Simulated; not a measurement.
# Charge state +1 of Cl_N in Si3N4 (P6_3/m), part 2 of 2

Wanted: the geometry of Cl_N at charge +1 in Si3N4 (P6_3/m), and the states that it brings. We take a cell of 126 host atoms with 1 N taken out and 1 Cl put in.

Plane-wave PAW DFT, PBEsol; relaxation and single points of a defect supercell at fixed charge in a uniform background.

So far. Step 2 (Relaxation, PBEsol): Among the atoms that came to bonding distance: Si56–Si52 2.53 Å (from 3.00); Si56–N76 1.95 Å (from 3.09).

### 3. Single point

Level of this step: plane-wave PAW DFT, PBEsol; single point of a charged defect supercell on the structure relaxed with PBEsol; PAW set soft_1.

The relaxed structure is kept and the sampling changed to a 2×2×2 shifted mesh. This run also reports how far each state near the gap is spread, and the spin density at the nuclei.

The sampling is now a 2×2×2 shifted mesh.

qp1_M1.point/input.yaml reads:

```yaml
crystal:
  checkpoint: "../qp1_M1.relax.run"
  host: checkpoint
total_charge: 1
basis:
  ecutwfc: 420
  xc_grid: 2
hamiltonian:
  xc: pbesol
  pseudopotentials: { kind: paw, paw: { folder: soft_1 }, xc_functional: pbe }
kpoints:
  mp_grid: { grid: [2, 2, 2], shift: [0.5, 0.5, 0.5] }
magnetization:
  spin_polarized: true
  initial_magnetization: 1
  spin_locking: { lock_magnetization: hard }
scf:
  occupations: { method: fermi_dirac, width: 0.01 }
  max_iter: 60
output:
  forces: true
  eigenvalues: true
  charged_corrections:
    epsilon: [4.29, 4.29, 4.37]
    static_epsilon: [8.29, 8.29, 8.25]
    defect_position: [0.576408, 0.453208, 0.583333]
  eigenstates: { localisation: true }
  populations: true
  efg: {}
checkpoint:
  read: "../qp1_M1.relax.run"
  write: "../qp1_M1.point.run"
  compress: false
  write_wavefunctions: false
  write_every: 100000
```

Started as:

```
$ dft run input.yaml --threads 4 --pin off --max-ram 15073MiB --backend cpu --events-out ev --progress --plain --runs-dir out
```

Numbers of over 12 decimals in the logs are rounded to 6 here.

The program printed:

```text
[...]
crystal.checkpoint: the structure is that of <dir>, a `relax` run, at its step 22: its result, under pbesol at a charge of 1 e; 126 atoms read, 0 with a starting moment; crystal.structure_sha256 for this input is
[...]
Crystal: 126 atoms, lattice volume = 1318.628 Å³
Basis set: ecut = 420 eV, 25805 PW (Γ), exchange–correlation on 180×180×120 points (8 copies of the dense FFT grid, shifted against one another)
Bands: 415, of which v1, the nominal top of the filled ones, is band 289 counted from 1 (288 counted from 0)
Symmetry: 1 space group operations
[...]
k-points: 4 of 8 (time reversal used)
[...]
Stability of the state it starts from, as read at its close in the collinear treatment: not read negative (Ritz values of 1 − χ₀K, real part plus size of imaginary part, from 1.0 to 1.3, by its mixing steps under no symmetry); [...]
Starting moments: Σ|m| = 1 μB on 126 of 126 sites; this step starts from the density that it was given
[...]
iter 1 solved again at ethr=1.70e-7 eV; its pass at ethr=3.10e-3 eV (dr2=9.80e-4 eV) is discarded
[...]
SCF iter   5: F=-61650.465415 eV  HF=-61650.465415 eV  |F-HF|=2.04e-9  |Δ(HF+E_count)|=   1.95e-8  Δρ=2.33e-7 (↑2.33e-7 ↓2.33e-7)  dr2=3.62e-9  dr2_m=2.11e-11  M=1.000 μB ∫|m|=1.045 μB  ethr=3.90e-12  ⟨swp⟩=3.1  Hψ=7253  notcnv=0
SCF 1 converged in 5 iterations: F = -61650.465415 eV  dr2 = 3.62e-9
[...]
SCF converged after 5 iterations
Magnetization: 1.0000 μB (289.0000 up, 288.0000 down)
Absolute magnetization: 1.0466 μB (∫|ρ↑−ρ↓|, with the PAW one-centre terms)
[...]
Per-site moments (μB) at R_I (Å): [(0.000193182, 0.714476), (6.904357626910692e-5, 0.714139), (8.729683680696338e-6, 0.714480), [... 123 left out ...]
Free energy (F): -61650.465415 eV
[...]
Internal energy: -61650.465415 eV  (E = F + TS)
E sigma→0 (E₀):  -61650.465415 eV
Fermi energy:    10.089613 (↑ 10.503874, ↓ 9.277971) eV
[...]
--- Forces (eV/Å), atoms counted from 1 ---
  atom   1  Si    -0.00344314    -0.00225579    -0.00053421
  atom   2  Si     0.00164386     0.00194393     0.00106219
  [... 38 atoms left out ...]
  atom  41  N     -0.00099135    -0.00038024    -0.00180560
  [... 14 atoms left out ...]
  atom  56  Si    -0.00458239    -0.00655996     0.00175076
  [... 2 atoms left out ...]
  atom  59  Si    -0.00325053    -0.00605278     0.00302957
  [... 2 atoms left out ...]
  atom  62  N     -0.00096871    -0.00264428     0.00003288
  [... 3 atoms left out ...]
  atom  66  N     -0.00100970     0.00356283     0.00156378
  [... 14 atoms left out ...]
  atom  81  N      0.00132549     0.00033720    -0.00219752
  [... 1 atom left out ...]
  atom  83  Cl     0.00182379    -0.00520073    -0.00122952
  [... 17 atoms left out ...]
  atom 101  Si    -0.00382990     0.00464759     0.00004671
  [... 6 atoms left out ...]
  atom 108  N      0.00190049    -0.00499207    -0.00024313
  [... 16 atoms left out ...]
  atom 125  N     -0.00113007    -0.00557542    -0.00215228
  [... 1 atom left out ...]
  max |Σ_I F_I| component: 6.74e-6 eV/Å
--- PAW observables at the nuclei: V_zz in 10²¹ V/m², potentials from the cell's mean, atoms counted from 1 ---
  [... 80 lines on atoms farther from the defect left out ...]
  atom  41  N  V_zz =    -5.443657   η = 0.1969   by run symmetry: allowed
            electrostatic potential = -515.352467 V   contact ρ = 1403.854362 e/Å³   contact ρ_s (e/Å³): all electrons +0.042532, valence +0.046204
  [... 28 lines on atoms farther from the defect left out ...]
  atom  56  Si V_zz =    +7.237569   η = 0.2779   by run symmetry: allowed
[...]
atom  59  Si V_zz =    +3.603321   η = 0.5073   by run symmetry: allowed
[...]
atom  62  N  V_zz =    -4.701584   η = 0.1868   by run symmetry: allowed
[...]
atom  66  N  V_zz =    -4.257460   η = 0.1007   by run symmetry: allowed
[...]
atom  81  N  V_zz =    -5.338291   η = 0.0412   by run symmetry: allowed
[...]
atom  83  Cl V_zz =    -7.372997   η = 0.0464   by run symmetry: allowed
[...]
atom 101  Si V_zz =    +3.637659   η = 0.4949   by run symmetry: allowed
[...]
atom 108  N  V_zz =    -4.263831   η = 0.1075   by run symmetry: allowed
[...]
atom 125  N  V_zz =    -5.437356   η = 0.1958   by run symmetry: allowed
[...]
F Makov-Payne    = n/a  (the rows are of the electrons' constant alone; dft place-levels tells what screens the charge)
[...]
--- Band table (eV; the first three rows and the last of 8) ---
[...]
[... further k-points left out ...]
--- Löwdin populations: 126 sites ---
  site symbol       q [e]    m [muB]
     0     Si      2.6348     0.0005
     1     Si      2.6404     0.0003
  [... 38 atoms left out ...]
    40      N      5.8718     0.0021
  [... 14 atoms left out ...]
    55     Si      2.6891    -0.0002
  [... 2 atoms left out ...]
    58     Si      2.9011     0.2606
  [... 2 atoms left out ...]
    61      N      5.8889    -0.0003
  [... 3 atoms left out ...]
    65      N      5.8813     0.0687
  [... 14 atoms left out ...]
    80      N      5.8928     0.0009
  [... 1 atom left out ...]
    82     Cl      7.0477     0.2068
  [... 17 atoms left out ...]
   100     Si      2.8989     0.2561
  [... 6 atoms left out ...]
   107      N      5.8811     0.0680
  [... 16 atoms left out ...]
   124      N      5.8719     0.0020
  [... 1 atom left out ...]
  spilling = 0.014093 (of n_electrons = 577.000000)
```

Elapsed: 4.2 min, on 4 threads of Intel Xeon Platinum 8124M at 3.00GHz (Skylake/Cascade Lake), shared host; peak memory 9.9 GiB.

Under PBEsol at a 2×2×2 shifted mesh the largest force component on this structure is 0.01 eV/Å.

States next to the filling edge at the first k-point, on the run's own zero (eigenstates.tsv). The participation number counts the atoms that a state is spread over, of 126; bands count from 0.

```csv
spin,band,energy (eV),occupation,participation,largest share on,share
down,282,7.686,1.00,21.0,N64,0.10
down,283,7.743,1.00,59.8,N61,0.05
down,284,7.805,1.00,30.1,N24,0.10
down,285,7.904,1.00,32.0,N105,0.10
down,286,7.928,1.00,54.1,N63,0.05
down,287,8.021,1.00,45.1,N19,0.06
down,288,10.480,0.00,6.9,Cl83,0.23
down,289,11.717,0.00,7.8,Si101,0.21
down,290,12.431,0.00,25.0,Si56,0.12
down,291,12.606,0.00,42.2,Cl83,0.07
down,292,12.693,0.00,73.2,Si101,0.04
up,283,7.738,1.00,59.4,N61,0.05
up,284,7.786,1.00,37.8,N24,0.07
up,285,7.900,1.00,33.3,N105,0.10
up,286,7.921,1.00,50.6,N63,0.06
up,287,8.012,1.00,44.2,N19,0.06
up,288,9.699,1.00,6.9,Cl83,0.23
up,289,11.309,0.00,7.2,Si101,0.23
up,290,12.380,0.00,22.8,Si101,0.12
up,291,12.432,0.00,23.9,Si56,0.13
up,292,12.663,0.00,73.4,Si56,0.05
up,293,12.759,0.00,47.9,Si56,0.09
```

Under PBEsol at the first k-point of a 2×2×2 shifted mesh, the highest filled state is spin up, spread over 7 of 126 atoms, and the lowest empty one, 0.78 eV above it, is spin down, spread over 7 of 126 atoms.

Löwdin populations of the atoms near the centre, and their excess over far atoms of the same element, which can also hold differences between inequivalent host sites (the log counts sites from 0):

```csv
atom,distance from the centre (Å),electrons,excess
Cl83,1.31,7.048,-
Si59,1.78,2.901,0.263
Si101,1.78,2.899,0.260
Si56,2.64,2.689,0.051
N62,2.85,5.889,-0.012
N41,2.86,5.872,-0.029
N125,2.87,5.872,-0.029
N108,2.91,5.881,-0.019
```

The largest moments in the atoms' spheres: Cl83 0.18, N66 0.05, N108 0.05, Si59 0.04, Si101 0.04, N68 0.01 μB.

Isotropic hyperfine couplings from the contact spin densities (Fermi contact term with core polarisation, no dipolar part), the largest:

```csv
atom,isotope,distance from the centre (Å),contact spin density (e/Å³),A (MHz)
Si59,29Si,1.78,2.33,-306.6
Si101,29Si,1.78,2.27,-299.1
Cl83,35Cl,1.31,1.80,116.8
N66,14N,2.91,0.331,15.9
N108,14N,2.91,0.331,15.8
Si17,29Si,4.46,0.0579,-7.6
Si54,29Si,3.35,0.0550,-7.2
Si12,29Si,4.43,0.0462,-6.1
Si96,29Si,4.43,0.0450,-5.9
Si57,29Si,6.09,0.0283,-3.7
```

From the caveats of place-levels on the PBEsol run of this state at a 2×2×2 shifted mesh, each cut to its opening words:

- charge +1 (1 μB): flagged: stability check not made

### 4. Summary of results

```json
{
  "charge": "+1",
  "total moment": "1.00 μB, locked in the input",
  "energy gained in the first finished relaxation of this state as set up": "11.83 eV, from the randomly displaced start",
  "largest displacement from the ideal sites": "1.31 Å",
  "neighbours of Cl83": "Si 2.35, Si 2.36, Si 2.58, N 2.66, N 2.66, N 2.82, N 2.82 Å",
  "move of Cl83 off its site": "1.31 Å",
  "highest filled state at the first k-point": "spin up, spread over 7 of 126 atoms",
  "lowest empty state at the first k-point": "0.78 eV above it, spin down, spread over 7 of 126 atoms",
  "largest contact hyperfine coupling": "-307 MHz (29Si, Si59)"
}
```

What this shows: At charge +1 the cell relaxes by 11.83 eV from its start (a figure that depends in part on that start) in its first finished relaxation; after the last one (PBEsol) atoms stand up to 1.31 Å from the ideal sites; at the first k-point the highest filled state is spread over 7 of 126 atoms and the lowest empty one lies 0.78 eV above it. place-levels (PBEsol) holds charge +1 at 1 μB, and puts (+2/+1) at 2.71 eV (no change of the lowest state) and (+1/0) at 0.89 eV (no change of the lowest state) above the valence top, with a gap of 4.19 eV. The energy fell by 11.826 eV from the randomly displaced start; against the sites as typed, Cl83 ends farthest off, by 1.31 Å, once the mean shift is taken out. Cl83 ends 1.31 Å from where it was put, so the defect's name tells the start alone. Against a neutral run at the same places, place-levels reads the difference in charge as narrow (1.55 Å where it is widest against the cell, wide from 1.98 Å); the carrier so read can be that of either run. Keep in mind: the images are only 8.7 Å apart; PBEsol makes the gap too small and tends to spread out bound carriers.

[Logs are printed without paths, hosts, clocks, repeated set-up lines and the standing remarks that a program may print on its own settings, such as how far it seeks lower states.]

[Hosts, paths, dates, database ids (printed as entryN), source tags and the programs' standing remarks are cut or masked in the printed files.]

[A defect's name tells the site on which it was built; relaxed atoms can leave that site.]

[For some hosts the program warned that the k-mesh of the response run may be too coarse for force constants and the static dielectric constant; such warnings are not shown here.]
